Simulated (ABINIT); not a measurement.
# MgO (Fm-3m): G0W0 in ABINIT against the plane-wave cutoff, part 2 of 2

How does the gap of MgO (Fm-3m) converge in the plane-wave cutoff?

ABINIT 10.8.3; PBE and many-body steps on it, plane waves. Known limits of the many-body steps: not at the basis limit.

So far. Step 5 (Empty states on the mesh, 6×6×6 mesh, 100 bands): On this mesh the gap is 4.895 eV. Step 6 (Screening, 6×6×6 mesh, 92 bands, screening to 261.2 eV): Local fields lower ε∞ by 7 %.

## (8) Screening, 6×6×6 mesh, 92 bands, screening to 261.2 eV

This step: RPA screening on PBE, plane waves, norm-conserving pseudopotentials.

run.abi reads:

```
acell 3*1.0 Angstrom
rprim 
  -0.000000000000 2.097001392700 2.097001392700
  2.097001392700 0.000000000000 2.097001392700
  2.097001392700 2.097001392700 0.000000000000
ntypat 2
znucl 12 8
natom 2
typat 1 2
xred 
  0.000000000000 0.000000000000 0.000000000000
  0.500000000000 0.500000000000 0.500000000000
pp_dirpath "pseudos"
pseudos "Mg.upf, O.upf"
ecut 30
ngkpt 6 6 6
nshiftk 1
shiftk 0 0 0
kptopt 1
chksymbreak 0
istwfk *1
occopt 1
irdwfk 1
optdriver 3
nband 92
ecuteps 9.6
inclvkb 2
awtr 1
symchi 1
indata_prefix "in"
outdata_prefix "out"
tmpdata_prefix "tmp"
```

Started as:

```sh
OMP_NUM_THREADS=1 mpirun -n 8 abinit run.abi > log
```

Output:

```text
.Version 10.8.3 of ABINIT. v10.8.2 released Aug 2026.

 Symmetries : space group Fm -3 m (#225); Bravais cF (face-center cubic)
[... echo of the input left out ...]
== DATASET  1 ==================================================================
-   mpi_nproc: 8, omp_nthreads: 1 (-1 if OMP is not activated)

--- !DatasetInfo
iteration_state: {dtset: 1, }
dimensions: {natom: 2, nkpt: 16, mband: 92, nsppol: 1, nspinor: 1, nspden: 1, mpw: 1002, }
cutoff_energies: {ecut:  30.0, pawecutdg:  -1.0, }
electrons: {nelect:   1.60000000E+01, charge:   0.00000000E+00, occopt:   1.00000000E+00, tsmear:   1.00000000E-02, }

 SCREENING: Calculation of the susceptibility and dielectric matrices

 Based on a program developped by R.W. Godby, V. Olevano, G. Onida, and L. Reining.
 Incorporated in ABINIT by V. Olevano, G.-M. Rignanese, and M. Torrent.
.Using double precision arithmetic ; gwpc =  8

[... cell and pseudopotentials left out ...]
--------------------------------------------------------------------------------

 ==== K-mesh for the wavefunctions ====
 Number of points in the irreducible wedge :    16
[... list of points left out ...]
 Together with 48 symmetry operations and time-reversal symmetry
 yields   216 points in the full Brillouin Zone.

 ==== Q-mesh for the screening function ====
 Number of points in the irreducible wedge :    16
[... list of points left out ...]
 Together with 48 symmetry operations and time-reversal symmetry
 yields   216 points in the full Brillouin Zone.

 setmesh: FFT mesh size selected  =    24x   24x   24
          total number of points  =        13824

 vcoul_init : cutoff-mode = AUXILIARY_FUNCTION
 q-points for optical limit:   1
     1)      0.000010    0.000020    0.000030

- screening: taking advantage of time-reversal symmetry
- Maximum band index for partially occupied states nbvw = 8
- Remaining bands to be divided among processors   nbcw = 84
- Number of bands treated by each node ~10

 Number of electrons calculated from density =   16.0000; Expected =   16.0000
 average of density, n =  0.128557
 r_s =    1.2291
 omega_plasma =   34.5863 [eV]

 calculating chi0 at frequencies [eV] :
  1    0.000000E+00    0.000000E+00
  2    0.000000E+00    3.458631E+01

--------------------------------------------------------------------------------
  q-point number  1        q = ( 0.000000, 0.000000, 0.000000) [r.l.u.]
--------------------------------------------------------------------------------
[... chi0 elements left out ...]
 For q-point:  0.000010 0.000020 0.000030
  dielectric constant =   3.0199
  dielectric constant without local fields =   3.2402

  Average fulfillment of the sum rule on Im[epsilon] for q-point    1 :     70.73  [%]
[... wings left out ...]
  q-point number  2        q = ( 0.166667, 0.000000, 0.000000) [r.l.u.]
--------------------------------------------------------------------------------
[... chi0 elements left out ...]
  Average fulfillment of the sum rule on Im[epsilon] for q-point    2 :     85.78  [%]

 [... 14 further q-points ...]
```

It took 26 s on 8 MPI ranks of Intel Xeon 6975P-C (Granite Rapids), shared host; peak memory 1.2 GiB; 3.4 min of CPU time.

Numbers from this step:

```
ε∞ with local fields, on this mesh, along the program's q direction : 3.020
the same without local fields                                       : 3.240
plasma frequency                                                    : 34.59 eV
plane waves in the screening matrix                                 : 169
```

## (9) 30 Ha

The self-energy is evaluated for the states that the input lists, and the levels follow from it, in one-shot runs by the linearised quasiparticle equation.

This step: G0W0 on PBE, plane waves, norm-conserving pseudopotentials.

Edit run.abi of step 8 so:

```diff
@@ -23,8 +23,15 @@
 irdwfk 1
-optdriver 3
+optdriver 4
 nband 92
+gwcalctyp 0
+ecutsigx 30
+symsigma 1
+nkptgw 1
+kptgw 
+  0.0000000000 0.0000000000 0.0000000000
+bdgw 
+  6 12
 ecuteps 9.6
-inclvkb 2
-awtr 1
-symchi 1
+irdscr 1
+ppmodel 1
 indata_prefix "in"
```

Output:

```text
.Version 10.8.3 of ABINIT. v10.8.2 released Aug 2026.

 Symmetries : space group Fm -3 m (#225); Bravais cF (face-center cubic)
[... echo of the input left out ...]
== DATASET  1 ==================================================================
-   mpi_nproc: 8, omp_nthreads: 1 (-1 if OMP is not activated)

--- !DatasetInfo
iteration_state: {dtset: 1, }
dimensions: {natom: 2, nkpt: 16, mband: 92, nsppol: 1, nspinor: 1, nspden: 1, mpw: 1002, }
cutoff_energies: {ecut:  30.0, pawecutdg:  -1.0, }
electrons: {nelect:   1.60000000E+01, charge:   0.00000000E+00, occopt:   1.00000000E+00, tsmear:   1.00000000E-02, }

 SIGMA: Calculation of the GW corrections

 Based on a program developped by R.W. Godby, V. Olevano, G. Onida, and L. Reining.
 Incorporated in ABINIT by V. Olevano, G.-M. Rignanese, and M. Torrent.
.Using double precision arithmetic ; gwpc =  8

[... cell and pseudopotentials left out ...]
--------------------------------------------------------------------------------

 ==== K-mesh for the wavefunctions ====
 Number of points in the irreducible wedge :    16
[... list of points left out ...]
 Together with 48 symmetry operations and time-reversal symmetry
 yields   216 points in the full Brillouin Zone.

 ==== Q-mesh for screening function ====
 Number of points in the irreducible wedge :    16
[... list of points left out ...]
 Together with 48 symmetry operations and time-reversal symmetry
 yields   216 points in the full Brillouin Zone.

 vcoul_init : cutoff-mode = AUXILIARY_FUNCTION
 q-points for optical limit:   1
     1)      0.000010    0.000020    0.000030
 setmesh: FFT mesh size selected  =    27x   27x   27
          total number of points  =        19683

 Number of electrons calculated from density =   16.0000; Expected =   16.0000
[...]
number of q-points in BZ                          216
 number of frequencies for dSigma/dE                 9
 frequency step for dSigma/dE [eV]                0.25
 number of omega for Sigma on real axis              0
 max omega for Sigma on real axis  [eV]           0.00
 zcut for avoiding poles [eV]                     0.10

 EPSILON^-1 parameters (SCR file):
 dimension of the eps^-1 matrix on file            169
 dimension of the eps^-1 matrix used               169
 number of plane-waves for wavefunctions           941
 number of bands                                    92
 number of q-points in IBZ                          16
 number of frequencies                               2
 number of real frequencies                          1
 number of imag frequencies                          1

 matrix elements of self-energy operator (all in [eV])

 Perturbative Calculation

--- !SelfEnergy_ee
iteration_state: {dtset: 1, }
kpoint     : [   0.000,    0.000,    0.000, ]
spin       : 1
KS_gap     :    4.864
QP_gap     :    7.161
Delta_QP_KS:    2.297
data: !SigmaeeData |
     Band     E0 <VxcDFT>   SigX SigC(E0)      Z dSigC/dE  Sig(E)    E-E0       E
        6   4.862 -20.146 -25.613   3.783   0.808  -0.237 -21.507  -1.361   3.502
        7   4.862 -20.146 -25.613   3.783   0.808  -0.237 -21.507  -1.361   3.502
        8   4.862 -20.146 -25.613   3.783   0.808  -0.237 -21.507  -1.361   3.502
        9   9.726 -13.543  -8.932  -3.516   0.855  -0.169 -12.606   0.937  10.663
       10  20.890  -9.637  -3.729  -4.625   0.863  -0.159  -8.530   1.107  21.997
       11  20.890  -9.637  -3.729  -4.625   0.863  -0.159  -8.530   1.107  21.997
       12  20.890  -9.637  -3.729  -4.625   0.863  -0.159  -8.530   1.107  21.997

== END DATASET(S) ==============================================================
================================================================================

 -outvars: echo values of variables after computation  --------
           etotal      0.0000000000E+00
            nband          92
             nkpt          16
          spgroup         225
 [... the other variables as echoed above ...]

 Calculation completed.
```

The job ended after 2.9 s (8 MPI ranks; peak memory 0.16 GiB; 22 s of CPU time).

Numbers from this step:

- G0W0 gap on the points computed: 7.161 eV
- starting gap on the mesh: 4.864 eV
- k of the valence top: 0, 0, 0
- k of the conduction bottom: 0, 0, 0
- Z at the valence top: 0.808
- Z at the conduction bottom: 0.855
- least direct G0W0 gap on the computed points: 7.161 eV

The gap on the mesh goes from 4.86 eV to 7.16 eV, a correction of +2.30 eV.

## (10) Screening, 6×6×6 mesh, 92 bands, screening to 261.2 eV

This step: RPA screening on PBE, plane waves, norm-conserving pseudopotentials.

Edit run.abi of step 9 so:

```diff
@@ -14,3 +14,3 @@
 pseudos "Mg.upf, O.upf"
-ecut 30
+ecut 38
 ngkpt 6 6 6
@@ -23,15 +23,8 @@
 irdwfk 1
-optdriver 4
+optdriver 3
 nband 92
-gwcalctyp 0
-ecutsigx 30
-symsigma 1
-nkptgw 1
-kptgw 
-  0.0000000000 0.0000000000 0.0000000000
-bdgw 
-  6 12
 ecuteps 9.6
-irdscr 1
-ppmodel 1
+inclvkb 2
+awtr 1
+symchi 1
 indata_prefix "in"
```

Output:

```text
.Version 10.8.3 of ABINIT. v10.8.2 released Aug 2026.

 Symmetries : space group Fm -3 m (#225); Bravais cF (face-center cubic)
[... echo of the input left out ...]
== DATASET  1 ==================================================================
-   mpi_nproc: 8, omp_nthreads: 1 (-1 if OMP is not activated)

--- !DatasetInfo
iteration_state: {dtset: 1, }
dimensions: {natom: 2, nkpt: 16, mband: 92, nsppol: 1, nspinor: 1, nspden: 1, mpw: 1411, }
cutoff_energies: {ecut:  38.0, pawecutdg:  -1.0, }
[...]
--------------------------------------------------------------------------------
[... chi0 elements left out ...]
 For q-point:  0.000010 0.000020 0.000030
  dielectric constant =   3.0157
  dielectric constant without local fields =   3.2355

  Average fulfillment of the sum rule on Im[epsilon] for q-point    1 :     70.65  [%]
[... wings left out ...]
  q-point number  2        q = ( 0.166667, 0.000000, 0.000000) [r.l.u.]
--------------------------------------------------------------------------------
[... chi0 elements left out ...]
  Average fulfillment of the sum rule on Im[epsilon] for q-point    2 :     85.64  [%]

 [... 14 further q-points ...]
```

It took 27 s on 8 MPI ranks; peak memory 1.3 GiB.

This step gave:

| Item | Value |
| --- | --- |
| ε∞ with local fields, on this mesh, along the program's q direction | 3.016 |
| the same without local fields | 3.236 |
| plasma frequency | 34.59 eV |
| plane waves in the screening matrix | 169 |

## (11) 38 Ha

This step: G0W0 on PBE, plane waves, norm-conserving pseudopotentials.

Edit run.abi of step 10 so:

```diff
@@ -23,8 +23,15 @@
 irdwfk 1
-optdriver 3
+optdriver 4
 nband 92
+gwcalctyp 0
+ecutsigx 38
+symsigma 1
+nkptgw 1
+kptgw 
+  0.0000000000 0.0000000000 0.0000000000
+bdgw 
+  6 12
 ecuteps 9.6
-inclvkb 2
-awtr 1
-symchi 1
+irdscr 1
+ppmodel 1
 indata_prefix "in"
```

Output:

```text
.Version 10.8.3 of ABINIT. v10.8.2 released Aug 2026.

 Symmetries : space group Fm -3 m (#225); Bravais cF (face-center cubic)
[... echo of the input left out ...]
== DATASET  1 ==================================================================
-   mpi_nproc: 8, omp_nthreads: 1 (-1 if OMP is not activated)

--- !DatasetInfo
iteration_state: {dtset: 1, }
dimensions: {natom: 2, nkpt: 16, mband: 92, nsppol: 1, nspinor: 1, nspden: 1, mpw: 1411, }
cutoff_energies: {ecut:  38.0, pawecutdg:  -1.0, }
[...]
10  20.877  -9.643  -3.728  -4.605   0.860  -0.162  -8.516   1.127  22.004
       11  20.877  -9.643  -3.728  -4.605   0.860  -0.162  -8.516   1.127  22.004
       12  20.877  -9.643  -3.728  -4.605   0.860  -0.162  -8.516   1.127  22.004

== END DATASET(S) ==============================================================
================================================================================

 -outvars: echo values of variables after computation  --------
           etotal      0.0000000000E+00
            nband          92
             nkpt          16
          spgroup         225
 [... the other variables as echoed above ...]

 Calculation completed.
```

Run time: 3.1 s. Hardware: 8 MPI ranks; peak memory 0.83 GiB; 23 s of CPU time.

Numbers from this step:

```
G0W0 gap on the points computed              : 7.201 eV
starting gap on the mesh                     : 4.895 eV
k of the valence top                         : 0, 0, 0
k of the conduction bottom                   : 0, 0, 0
least direct G0W0 gap on the computed points : 7.201 eV
```

Against the run before, the gap moves by +0.040 eV.

## (12) Screening, 6×6×6 mesh, 92 bands, screening to 261.2 eV

This step: RPA screening on PBE, plane waves, norm-conserving pseudopotentials.

Edit run.abi of step 11 so:

```diff
@@ -14,3 +14,3 @@
 pseudos "Mg.upf, O.upf"
-ecut 38
+ecut 48
 ngkpt 6 6 6
@@ -23,15 +23,8 @@
 irdwfk 1
-optdriver 4
+optdriver 3
 nband 92
-gwcalctyp 0
-ecutsigx 38
-symsigma 1
-nkptgw 1
-kptgw 
-  0.0000000000 0.0000000000 0.0000000000
-bdgw 
-  6 12
 ecuteps 9.6
-irdscr 1
-ppmodel 1
+inclvkb 2
+awtr 1
+symchi 1
 indata_prefix "in"
```

Output:

```text
.Version 10.8.3 of ABINIT. v10.8.2 released Aug 2026.

 Symmetries : space group Fm -3 m (#225); Bravais cF (face-center cubic)
[... echo of the input left out ...]
== DATASET  1 ==================================================================
-   mpi_nproc: 8, omp_nthreads: 1 (-1 if OMP is not activated)

--- !DatasetInfo
iteration_state: {dtset: 1, }
dimensions: {natom: 2, nkpt: 16, mband: 92, nsppol: 1, nspinor: 1, nspden: 1, mpw: 1994, }
cutoff_energies: {ecut:  48.0, pawecutdg:  -1.0, }
[...]
--------------------------------------------------------------------------------
[... chi0 elements left out ...]
 For q-point:  0.000010 0.000020 0.000030
  dielectric constant =   3.0159
  dielectric constant without local fields =   3.2357

  Average fulfillment of the sum rule on Im[epsilon] for q-point    1 :     70.65  [%]
[... wings left out ...]
  q-point number  2        q = ( 0.166667, 0.000000, 0.000000) [r.l.u.]
--------------------------------------------------------------------------------
[... chi0 elements left out ...]
  Average fulfillment of the sum rule on Im[epsilon] for q-point    2 :     85.64  [%]

 [... 14 further q-points ...]
```

Wall time 21 s (8 MPI ranks); peak memory 1.4 GiB; 2.7 min of CPU time.

Numbers from this step:

```
ε∞ with local fields, on this mesh, along the program's q direction : 3.016
the same without local fields                                       : 3.236
plasma frequency                                                    : 34.59 eV
plane waves in the screening matrix                                 : 169
```

## (13) 48 Ha

This step: G0W0 on PBE, plane waves, norm-conserving pseudopotentials.

Edit run.abi of step 12 so:

```diff
@@ -23,8 +23,15 @@
 irdwfk 1
-optdriver 3
+optdriver 4
 nband 92
+gwcalctyp 0
+ecutsigx 48
+symsigma 1
+nkptgw 1
+kptgw 
+  0.0000000000 0.0000000000 0.0000000000
+bdgw 
+  6 12
 ecuteps 9.6
-inclvkb 2
-awtr 1
-symchi 1
+irdscr 1
+ppmodel 1
 indata_prefix "in"
```

Output:

```text
.Version 10.8.3 of ABINIT. v10.8.2 released Aug 2026.

 Symmetries : space group Fm -3 m (#225); Bravais cF (face-center cubic)
[... echo of the input left out ...]
== DATASET  1 ==================================================================
-   mpi_nproc: 8, omp_nthreads: 1 (-1 if OMP is not activated)

--- !DatasetInfo
iteration_state: {dtset: 1, }
dimensions: {natom: 2, nkpt: 16, mband: 92, nsppol: 1, nspinor: 1, nspden: 1, mpw: 1994, }
cutoff_energies: {ecut:  48.0, pawecutdg:  -1.0, }
[...]
10  20.876  -9.644  -3.729  -4.606   0.860  -0.162  -8.518   1.126  22.002
       11  20.876  -9.644  -3.729  -4.606   0.860  -0.162  -8.518   1.126  22.002
       12  20.876  -9.644  -3.729  -4.606   0.860  -0.162  -8.518   1.126  22.002

== END DATASET(S) ==============================================================
================================================================================

 -outvars: echo values of variables after computation  --------
           etotal      0.0000000000E+00
            nband          92
             nkpt          16
          spgroup         225
 [... the other variables as echoed above ...]

 Calculation completed.
```

It took 3.1 s on 8 MPI ranks; peak memory 1.4 GiB; 23 s of CPU time.

Numbers from this step:

| Item | Value |
| --- | --- |
| G0W0 gap on the points computed | 7.203 eV |
| starting gap on the mesh | 4.895 eV |
| k of the valence top | 0, 0, 0 |
| k of the conduction bottom | 0, 0, 0 |
| least direct G0W0 gap on the computed points | 7.203 eV |

Against the run before, the gap moves by +0.002 eV.

## (14) The runs together

Times are wall times on 8 MPI ranks of Intel Xeon 6975P-C (Granite Rapids), shared host, good to a factor of about two. A run's time includes the screening step that it read.

```csv
run,mesh,bands,screening cutoff (eV),DFT gap (eV),gap on the mesh (eV),direct (eV),ε∞ used,time
23 Ha,6×6×6,92,261.2,4.659,6.930,6.930,3.06,14 s
30 Ha,6×6×6,92,261.2,4.864,7.161,7.161,3.02,29 s
38 Ha,6×6×6,92,261.2,4.895,7.201,7.201,3.02,30 s
48 Ha,6×6×6,92,261.2,4.895,7.203,7.203,3.02,24 s
```

## (15) Summary of results

- 23 Ha: 6.930 eV
- 30 Ha: 7.161 eV
- 38 Ha: 7.201 eV
- 48 Ha: 7.203 eV
- known limits: not at the basis limit

The setting moved: plane-wave cutoff. From 23 Ha to 48 Ha the gap moves by +0.27 eV. It holds to 0.03 eV from 38 Ha on. Bands and screening cutoff are coupled, so a series along one setting does not show full convergence. Bands and cutoff are finite, so the gap is not at the basis limit. The miss can reach some tenths of an eV and take either sign; the mesh is an error of its own. In the G0W0 runs levels were corrected at 1 k point alone, so a gap called «on the mesh» is the least over those, and an edge elsewhere would be missed.

[Paths, hosts, dates, memory and timing lines, banners, echoed tables and standing remarks are left out of the program output.]

[Logs are printed without paths, hosts, clocks, repeated set-up lines and the standing remarks that a program may print on its own settings, such as how far it seeks lower states.]

[Runs of the session that timed out or met a known fault of the program may be left out.]

[Hosts, paths, dates, database ids (printed as entryN), source tags and the programs' standing remarks are cut or masked in the printed files.]

[G0W0 gaps are taken among the corrected bands and points alone; a level outside them can change the order at an edge.]

[Where the unnamed code stands beside ABINIT at settings called matched, ABINIT's density can come from a denser mesh and the files from another edition; pairs whose starting gaps differed by over 0.03 eV were left out, so agreement reads better than it is.]
